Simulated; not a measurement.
# Charge state 0 of Lu_Sr-I_O in SrO (Fm-3m), part 2 of 2

Aim: the structure, spin and electronic states of Lu_Sr-I_O in SrO (Fm-3m) with charge 0. The model is a cell of 54 host atoms with 1 Sr and 1 O taken out and 1 Lu and 1 I put in.

Plane-wave PAW DFT, r2SCAN; relaxation and single points of a defect supercell.

So far: The starting structure; Relaxation, r2SCAN.

## Step 3: Levels and charges at this geometry

Level of this step: plane-wave PAW DFT, r2SCAN; single point of a neutral defect supercell on the structure relaxed with r2SCAN; PAW set soft_1.

The relaxed structure is kept and the sampling changed to a 2×2×2 shifted mesh. This run also reports how far each state near the gap is spread, and the spin density at the nuclei.

The sampling is now a 2×2×2 shifted mesh.

q0_M2.point/input.yaml reads:

```yaml
crystal:
  checkpoint: "../q0_M2.relax.run"
  host: checkpoint
basis:
  ecutwfc: 500
  xc_grid: 2
hamiltonian:
  xc: r2scan
  pseudopotentials: { kind: paw, paw: { folder: soft_1 } }
kpoints:
  mp_grid: { grid: [2, 2, 2], shift: [0.5, 0.5, 0.5] }
magnetization:
  spin_polarized: true
  initial_magnetization: 2
  spin_locking: { lock_magnetization: hard }
scf:
  occupations: { method: fermi_dirac, width: 0.01 }
  max_iter: 60
output:
  forces: true
  eigenvalues: true
  charged_corrections:
    epsilon: 3.86
    static_epsilon: 21.43
    defect_position: [0.416667, 0.583333, 0.583333]
  eigenstates: { localisation: true }
  populations: true
  efg: {}
  band_densities: [{ bands: [v1, v1] }, { bands: [c1, c1] }]
  write_density: true
  write_potential: true
  volumetric_format: npy
  elf: true
checkpoint:
  read: "../q0_M2.relax.run"
  write: "../q0_M2.point.run"
  compress: false
  write_wavefunctions: false
  write_every: 100000
```

Command:

```
$ dft run input.yaml --threads 4 --pin off --max-ram 15073MiB --backend cpu --events-out ev --progress --plain --runs-dir out
```

Numbers of over 12 decimals in the logs are rounded to 6 here.

Log:

```text
[...]
crystal.checkpoint: the structure is that of <dir>, a `relax` run, at its step 9: its result, under r2scan at a charge of 0 e; 54 atoms read, 0 with a starting moment; crystal.structure_sha256 for this input is
Lu: projections on atomic orbitals take those of the free atom [Kr 4d10] 4f14 5s2 5p6 5d1 6s2, of charge +0.00 (hamiltonian.pseudopotentials.projection_atoms); the dataset's partial waves leave at most 4.6e-5 of an orbital's norm unspanned inside its sphere
Sr, I, Lu: output.efg is read without spin–orbit coupling, which moves field gradients at and beside such atoms by some per cent and up to a factor of two; PAW files take it under magnetization.noncollinear and magnetization.spin_orbit
[...]
Crystal: 54 atoms, lattice volume = 927.516 Å³
Basis set: ecut = 500 eV, 23505 PW (Γ), exchange–correlation on 160×160×160 points (8 copies of the dense FFT grid, shifted against one another)
Bands: 284, of which v1, the nominal top of the filled ones, is band 229 counted from 1 (228 counted from 0)
Symmetry: 1 space group operations
[...]
k-points: 4 of 8 (time reversal used)
[...]
Stability of the state it starts from, as read at its close in the collinear treatment: not read, because the mixer in use, unlike msr1, does not test its closes by its own steps (another_mixer); its run was given moments
Starting moments: Σ|m| = 2 μB on 54 of 54 sites; this step starts from the density that it was given
[...]
SCF iter   1: F=—  HF=-129574.104554 eV  |F-HF|=—  |Δ(HF+E_count)|=         —  Δρ=7.05e-4 (↑7.05e-4 ↓2.84e-4)  dr2=1.24e-2  dr2_τ=7.33e-5  dr2_m=9.69e-4  M=2.000 μB ∫|m|=2.232 μB  β_m=1.20  ethr=2.54e-6  ⟨swp⟩=9.8  Hψ=20989  notcnv=0  defer=87
[...]
spin=Collinear: Kerker preconditioning applied to the charge; magnetization (m = ρ↑ − ρ↓) channel mixes plain (no charge-response kernel on spin).
SCF iter   2: F=—  HF=-129574.109473 eV  |F-HF|=—  |Δ(HF+E_count)|=   4.92e-3  Δρ=3.27e-4 (↑3.26e-4 ↓3.27e-4)  dr2=9.32e-3  dr2_τ=1.49e-5  dr2_m=1.98e-5  M=2.000 μB ∫|m|=2.220 μB  β_m=1.20  ethr=2.54e-6  ⟨swp⟩=5.9  Hψ=4767  notcnv=0  defer=5  κ⁻¹=1.0e0(r=1)
[...]
SCF iter  10: F=-129574.109755 eV  HF=-129574.109755 eV  |F-HF|=8.44e-10  |Δ(HF+E_count)|=   1.83e-8  Δρ=1.17e-6 (↑1.16e-6 ↓1.17e-6)  dr2=2.63e-8  dr2_τ=6.09e-10  dr2_m=2.77e-10  M=2.000 μB ∫|m|=2.212 μB  ethr=2.18e-11  ⟨swp⟩=17.8  Hψ=20213  notcnv=0
SCF 1 converged in 10 iterations: F = -129574.109755 eV  dr2 = 2.63e-8
[...]
this state was not tested for a lower state beside it, because the mixer in use, unlike msr1, does not test its closes by its own steps (another_mixer; see scf.mixing.algorithm and scf.lower_state_search)
SCF converged after 10 iterations
Magnetization: 2.0000 μB (230.0000 up, 228.0000 down)
Absolute magnetization: 2.2049 μB (∫|ρ↑−ρ↓|, with the PAW one-centre terms)
[...]
Per-site moments (μB) at R_I (Å): [(0.017172, 1.053855), (-0.00381118, 0.977512), (0.015151, 1.064353), [... 51 left out ...]
Free energy (F): -129574.109755 eV
[...]
Internal energy: -129574.103236 eV  (E = F + TS)
E sigma→0 (E₀):  -129574.106495 eV
Entropy (-TS):   -0.006520 eV (-0.121 meV/atom)
Fermi energy:    12.209042 (↑ 12.475148, ↓ 9.950769) eV
[...]
--- Forces (eV/Å), atoms counted from 1 ---
  atom   1  Sr     0.08011710    -0.04663792    -0.04675277
  atom   2  O     -0.01638999     0.01092252     0.01078160
  [... 8 atoms left out ...]
  atom  11  Sr    -0.00728704    -0.03340299     0.07804404
  [... 3 atoms left out ...]
  atom  15  Sr    -0.00587448     0.07869464    -0.03289658
  [... 11 atoms left out ...]
  atom  27  Lu     0.10657184    -0.05612083    -0.05383120
  [... 1 atom left out ...]
  atom  29  Sr     0.04896718    -0.07126071     0.06703332
  atom  30  O     -0.03506900     0.06987603    -0.02143108
  [... 2 atoms left out ...]
  atom  33  Sr     0.05064861     0.06684712    -0.07141667
  atom  34  O     -0.03624508    -0.01975834     0.06938249
  [... 1 atom left out ...]
  atom  36  I     -0.00003312    -0.00975586    -0.01269483
  [... 11 atoms left out ...]
  atom  48  O     -0.01732516     0.01303484    -0.00055025
  [... 3 atoms left out ...]
  atom  52  O     -0.01884699    -0.00010269     0.01177288
  [... 2 atoms left out ...]
  max |Σ_I F_I| component: 1.01e-2 eV/Å
--- PAW observables at the nuclei: V_zz in 10²¹ V/m², potentials from the cell's mean, atoms counted from 1 ---
  [... 20 lines on atoms farther from the defect left out ...]
  atom  11  Sr V_zz =    -5.645372   η = 0.7086   by run symmetry: allowed
            electrostatic potential = -5511.702278 V   contact ρ = 414136.321775 e/Å³   contact ρ_s (e/Å³): all electrons -0.136635, valence -0.156342
  [... 6 lines on atoms farther from the defect left out ...]
  atom  15  Sr V_zz =    -5.654705   η = 0.7054   by run symmetry: allowed
[...]
atom  27  Lu V_zz =    -0.527512   η = 0.6105   by run symmetry: allowed
[...]
atom  29  Sr V_zz =    -5.613938   η = 0.7501   by run symmetry: allowed
[...]
atom  30  O  V_zz =    +2.011910   η = 0.3442   by run symmetry: allowed
[...]
atom  33  Sr V_zz =    -5.625008   η = 0.7464   by run symmetry: allowed
[...]
atom  34  O  V_zz =    +2.018656   η = 0.3428   by run symmetry: allowed
[...]
atom  36  I  V_zz =    +7.196809   η = 0.0610   by run symmetry: allowed
[...]
atom  48  O  V_zz =    +1.980606   η = 0.2964   by run symmetry: allowed
[...]
atom  52  O  V_zz =    +1.986577   η = 0.2949   by run symmetry: allowed
[...]
--- Band table (eV; the first three rows and the last of 8) ---
[...]
[... further k-points left out ...]
--- Löwdin populations: 54 sites ---
  site symbol       q [e]    m [muB]
     0     Sr      8.3276     0.0020
     1      O      7.3714    -0.0052
  [... 8 atoms left out ...]
    10     Sr      8.3237     0.0039
  [... 3 atoms left out ...]
    14     Sr      8.3237     0.0039
  [... 11 atoms left out ...]
    26     Lu     24.3914     0.1158
  [... 1 atom left out ...]
    28     Sr      8.3234     0.0037
    29      O      7.1907    -0.0010
  [... 2 atoms left out ...]
    32     Sr      8.3234     0.0037
    33      O      7.1911    -0.0010
  [... 1 atom left out ...]
    35      I     17.3768    -0.0036
  [... 11 atoms left out ...]
    47      O      7.1907    -0.0010
  [... 3 atoms left out ...]
    51      O      7.1911    -0.0010
  [... 2 atoms left out ...]
  spilling = 0.020095 (of n_electrons = 458.000000)
--- Band densities, each state counted as filled ---
  window                                       electrons  max residual (eV)  cut levels
  bands: [v1, v1]                    1.000000 + 1.000000             4.9e-4           0
  bands: [c1, c1]                    1.000000 + 1.000000             3.8e-4           0
```

The job ended after 5.4 min (4 threads of Arm Neoverse V2, shared host; peak memory 6.9 GiB; 20 min of CPU time).

The column dr2 measures how far the density is from self-consistency, as an energy; F and HF (Harris–Foulkes) agree once it is small.

Under r2SCAN at a 2×2×2 shifted mesh the largest force component on this structure is 0.11 eV/Å, so it isn't at rest in these settings.

From eigenstates.tsv, first k-point; energies on the run's zero. The participation number counts the atoms that a state is spread over, of 54; bands count from 0.

```tsv
spin	band	energy (eV)	occupation	participation	largest share on	share
down	222	7.840	1.00	18.7	O28	0.12
down	223	7.873	1.00	12.1	O10	0.16
down	224	7.873	1.00	17.9	O50	0.10
down	225	7.880	1.00	14.4	O10	0.13
down	226	7.954	1.00	13.0	O10	0.13
down	227	7.964	1.00	17.6	O28	0.09
down	228	12.120	0.00	47.8	Sr29	0.03
down	229	12.146	0.00	46.8	Sr5	0.04
down	230	12.266	0.00	44.6	I36	0.05
down	231	12.572	0.00	45.1	I36	0.04
down	232	12.592	0.00	46.8	Sr29	0.03
up	226	7.955	1.00	13.1	O10	0.13
up	227	7.964	1.00	17.6	O28	0.09
up	228	12.012	1.00	47.6	Sr29	0.03
up	229	12.050	1.00	46.3	Sr5	0.04
up	230	12.172	1.00	43.7	I36	0.05
up	231	12.482	0.34	44.7	I36	0.04
up	232	12.487	0.24	46.7	Sr29	0.04
up	233	12.736	0.00	50.4	Sr41	0.03
up	234	12.809	0.00	46.2	Sr3	0.03
up	235	13.047	0.00	48.2	Sr11	0.03
up	236	13.120	0.00	47.7	Sr5	0.04
```

Valence electrons by atom (Löwdin), nearest atoms first, with the excess over far atoms of the same element, which can also hold differences between inequivalent host sites (the log counts sites from 0):

```tsv
atom	distance from the centre (Å)	electrons	excess
I36	1.24	17.377	-
Lu27	1.60	24.391	-
O52	2.68	7.191	-0.180
O48	2.68	7.191	-0.181
O30	2.68	7.191	-0.181
O34	2.68	7.191	-0.180
Sr33	3.17	8.323	-0.004
Sr29	3.17	8.323	-0.004
```

The atoms' spheres hold 0.45 of the 2 μB, none over 0.03 μB.

Isotropic hyperfine couplings from the contact spin densities (Fermi contact term with core polarisation, no dipolar part), the largest:

```tsv
atom	isotope	distance from the centre (Å)	contact spin density (e/Å³)	A (MHz)
I36	127I	1.24	-0.729	-48.7
Lu27	175Lu	1.60	-0.322	-12.2
Sr17	87Sr	4.17	-0.193	2.8
Sr5	87Sr	5.33	-0.167	2.4
Sr13	87Sr	5.33	-0.167	2.4
Sr49	87Sr	5.31	-0.164	2.4
Sr41	87Sr	5.31	-0.164	2.4
Sr29	87Sr	3.17	-0.142	2.0
Sr33	87Sr	3.17	-0.141	2.0
Sr11	87Sr	3.19	-0.137	2.0
```

Spin density in the ac plane at fractional y = 0.583, through the centre.

Ten even steps from '_' (-1.18 × 1e-3 e/Å³) to '@' (7.68 × 1e-3 e/Å³), each cell a mean:
```
::....::--==++++==--::....::--==++++++==--::....::--==++++==--
--::..::==++++****++==--::..::==++****++==--::..::==++++****++
++====++******######****++======++++**++++++==::::==++********
==++##@@@@##**########****##@@%%**++====++++++==--==**++++++++
--::==%%@@++----==++++==--==**%%**--::----------======--------
::....--**==::____..::..____::++++--....::::....::====::....::
......::--====::____________::==++--::..........::--++--::....
........::--==++==--::....::==++++==--::........::--====--::::
::......::--==++++++==..__..==**++++--::::......::----====--::
::::....::::--==++**++--____--++**++==--::::....::::--======--
----::..::------====++++--..::++**++==------::::::----========
----====++==----::--====++++++****==----::----==++++====------
--::--==##**--::::::::::==##@@@@##==::::::::::--####==::::----
::......==++--............--**%%**--............--++++::....::
......::--++++--::..______..::==++--..______....::==**==::....
......::--++++++--::::____..::--====--..____..::--==++**==--::
::....::--==++++++==--::....::--======--::....::--==++****++--
==::..::--==++****++==--::..::--========--::....--==++****++++
++==::..--==++++++++++++==::::--==========----::::++******++++
==++==--==++++======++++**++========------========**##**++++==
------==**++------------====**++--::::::::::::--==**++==------
::......--==::......::......--==--..............::==--::......
........::==--::............::--==--............::--==--::....
......::::======--::......::--======--::........::--==++==--::
```
Columns run along a (10.9 Å), rows up along c (10.9 Å).

Electrostatic potential energy in the ac plane at fractional y = 0.583, through the centre. With pseudopotentials it is smooth inside the atoms' cores, unlike the true potential.

Ten even steps from '_' (-18 eV) to '@' (13 eV), each cell a mean:
```
@@@@@@@@@@@@@@@@@@@@@@@@@@@@@@@@@@@@@@@@@@@@@@@@@@@@@@@@@@@@@@
@@%%%%@@@@@@@@@@@@@@@@@@@@%%%%@@@@@@@@@@@@@@@@%%@@@@@@@@@@@@@@
%%##**####%%@@@@@@@@@@%%%%##**##%%%%@@@@@@%%##****##%%@@@@@@%%
%%**++==++##%%@@@@@@@@%%##**++++**%%@@@@@@%%**==..--++##@@@@@@
@@%%**====**##%%%%%%%%%%%%**++==++##%%@@@@@@##==____::**%%@@@@
@@@@%%##****####**==--==**####****##%%@@@@@@@@##==::::++##@@@@
@@@@@@@@%%%%%%%%**..____..**##%%%%%%@@@@@@@@@@@@%%******%%@@@@
@@%%@@@@@@@@@@@@%%==______::##%%@@@@@@@@@@%%@@@@@@@@%%%%@@@@@@
@@@@@@@@@@@@@@@@@@%%++..__::**%%@@@@@@@@@@@@@@@@@@@@@@@@@@@@@@
@@@@@@@@@@@@@@@@@@@@%%##****##%%@@@@@@@@@@@@@@%%@@@@@@@@@@@@@@
%%##******%%@@@@@@@@@@%%######%%@@@@@@@@@@%%##****##%%@@@@@@@@
%%##++::::==##%%@@@@@@%%##******%%@@@@@@@@%%**==..--**%%@@@@@@
@@%%**::__..++##@@@@@@@@%%**====**%%@@@@@@@@##==____::**%%@@@@
@@@@%%**--::==##@@@@@@%%%%##++--==##%%@@%%@@@@##==::--**%%@@@@
@@@@@@%%##****##@@@@**::++%%##****##%%##----%%@@%%##**##%%@@@@
@@@@@@@@@@%%%%%%@@@@%%==--%%@@%%%%%%%%@@**--**@@@@@@%%%%@@@@@@
@@@@@@@@@@@@@@@@@@@@@@@@%%@@@@@@@@@@@@@@@@%%@@@@@@@@@@@@@@@@@@
@@@@%%@@@@@@@@@@@@@@@@@@%%%%@@@@@@@@@@@@@@@@%%%%%%@@@@@@@@@@@@
%%##****##%%%%@@@@@@%%%%******##%%@@@@@@@@%%##****##%%@@@@@@@@
%%##++::::++##%%@@@@@@##++::..--**%%@@@@@@%%**==..::++##@@@@@@
@@%%**::__..++##@@@@@@%%**--____--##@@@@@@@@##==____::**%%@@@@
@@@@%%**--::++##@@@@@@@@%%**==::--**%%@@@@@@@@##++::::++##@@@@
@@@@@@%%##****##@@@@@@@@@@@@##****##%%@@@@%%@@@@%%##****%%@@@@
@@%%@@@@@@%%%%%%@@@@@@%%@@@@@@%%%%%%@@@@@@%%%%@@@@@@%%%%%%@@@@
```
Columns run along a (10.9 Å; values clipped at the 3rd and 97th percentile), rows up along c (10.9 Å).

Valence density in the ac plane at fractional y = 0.583, through the centre. It is the smooth field of the valence electrons, not physical close to the nuclei.

Ten even steps from '_' (0.0 e/Å³) to '@' (1.8 e/Å³), each cell a mean:
```
..::....______________..::..______________..::::..____________
____..____________________..________________....______________
__......__________________......____________..::::..__________
__..----::..______________::----..__________..==**++::________
____::----::..__........__..::--::..________..--##%%++::______
........::......::------::..........__..........--++++::......
==--..________..::==**##==::..________..--==::......::......::
====--..________..--**@@##--::__________::====::..__________..
..::::..__________..--==++--::..__________..::....____________
____....____________..::::::....____________....______________
____..::..______________......______________..::::..__________
__..--++++--..____________......____________..==**++::________
____::++%%**--..____....__..----..____..____..--##%%++..______
......::==++--....::----::..::----..::----::....--++++::......
----............__::**@@##--........::++@@%%--..........__..::
--==::..__________..--%%@@==..______..::**@@**::____________..
..::::..____________..::----..__________..----::______________
____..__________________....________________....______________
____..::..______________..::::..____________..::::..__________
__..--++++--..__________::++**==..__________..==**++::________
____::**%%**--..________..++%%##==..________..--##%%++::______
::....::++++--......::....::==++==::............--++++::......
==--............__::--==::..........__..--==--..............::
--==::..__________..::==--..__________..::====::..__________..
```
Columns run along a (10.9 Å), rows up along c (10.9 Å).

From the caveats of place-levels on the r2SCAN run of this state at a 2×2×2 shifted mesh, each cut to its opening words:

- charge 0 (2 μB): its alignment with the host at atomic sites is doubtful: the cell is too small to show whether the defect's potential has decayed: take a larger one
- charge 0 (2 μB): the far atoms show a dipole or second moment of the defect's charge, for which the correction takes or leaves out 4.339 eV: further moments aren't read, and [...]
- charge 0 (2 μB): its moments are held at its close (magnetization.spin_locking), by a field of 0.266 eV a Bohr magneton, and its energy and levels are of the state that this [...]
- charge 0 (2 μB): flagged: stability check not made

## Step 4: Results

| Property | Result |
| --- | --- |
| charge | 0 |
| total moment | 2.00 μB, locked in the input |
| energy over the lowest state of this charge, uncorrected | 0.34 eV |
| energy gained in the first finished relaxation of this state as set up | 5.50 eV, from the randomly displaced start |
| largest displacement from the ideal sites | 0.32 Å |
| atoms nearest to the centre | I 1.24, Lu 1.60, O 2.68, O 2.68, O 2.68, O 2.68 Å |
| states at the filling edge | filled in part |

In words: At charge 0 the cell relaxes by 5.50 eV from its start (a figure that depends in part on that start) in its first finished relaxation; after the last one (r2SCAN) atoms stand up to 0.32 Å from the ideal sites. place-levels (r2SCAN) holds charge 0 at 0 μB (lowest) and 2 μB (0.34 eV over the lowest), and puts (+1/0) at 3.81 eV (no change of the lowest state) and (0/−1) at 3.80 eV (with band filling) (no change of the lowest state) above the valence top, with a gap of 3.80 eV. Another run of this charge, with another spin or start, lies 0.34 eV lower under r2SCAN at a 2×2×2 shifted mesh, so this is not the ground state. The energy fell by 5.495 eV from the randomly displaced start; against the sites as typed, Sr15 ends farthest off, by 0.32 Å, once the mean shift is taken out. Under r2SCAN at a 2×2×2 shifted mesh, some levels at the filling edge are filled in part, under a smearing of 0.01 eV. Under r2SCAN the spin or a carrier reads as spread out; as far as it is, those hyperfine couplings shrink as the cell grows and aren't those of a centre alone. What this leaves open: r2SCAN makes the gap too small and tends to spread out bound carriers; spin–orbit coupling, which can matter with heavy atoms, is left out; force components of up to 0.11 eV/Å remain in a run at the final settings.

[Logs are printed without paths, hosts, clocks, repeated set-up lines and the standing remarks that a program may print on its own settings, such as how far it seeks lower states.]

[Hosts, paths, dates, database ids (printed as entryN), source tags and the programs' standing remarks are cut or masked in the printed files.]

[A defect's name tells the site on which it was built; relaxed atoms can leave that site.]

[For some hosts the program warned that the k-mesh of the response run may be too coarse for force constants and the static dielectric constant; such warnings are not shown here.]
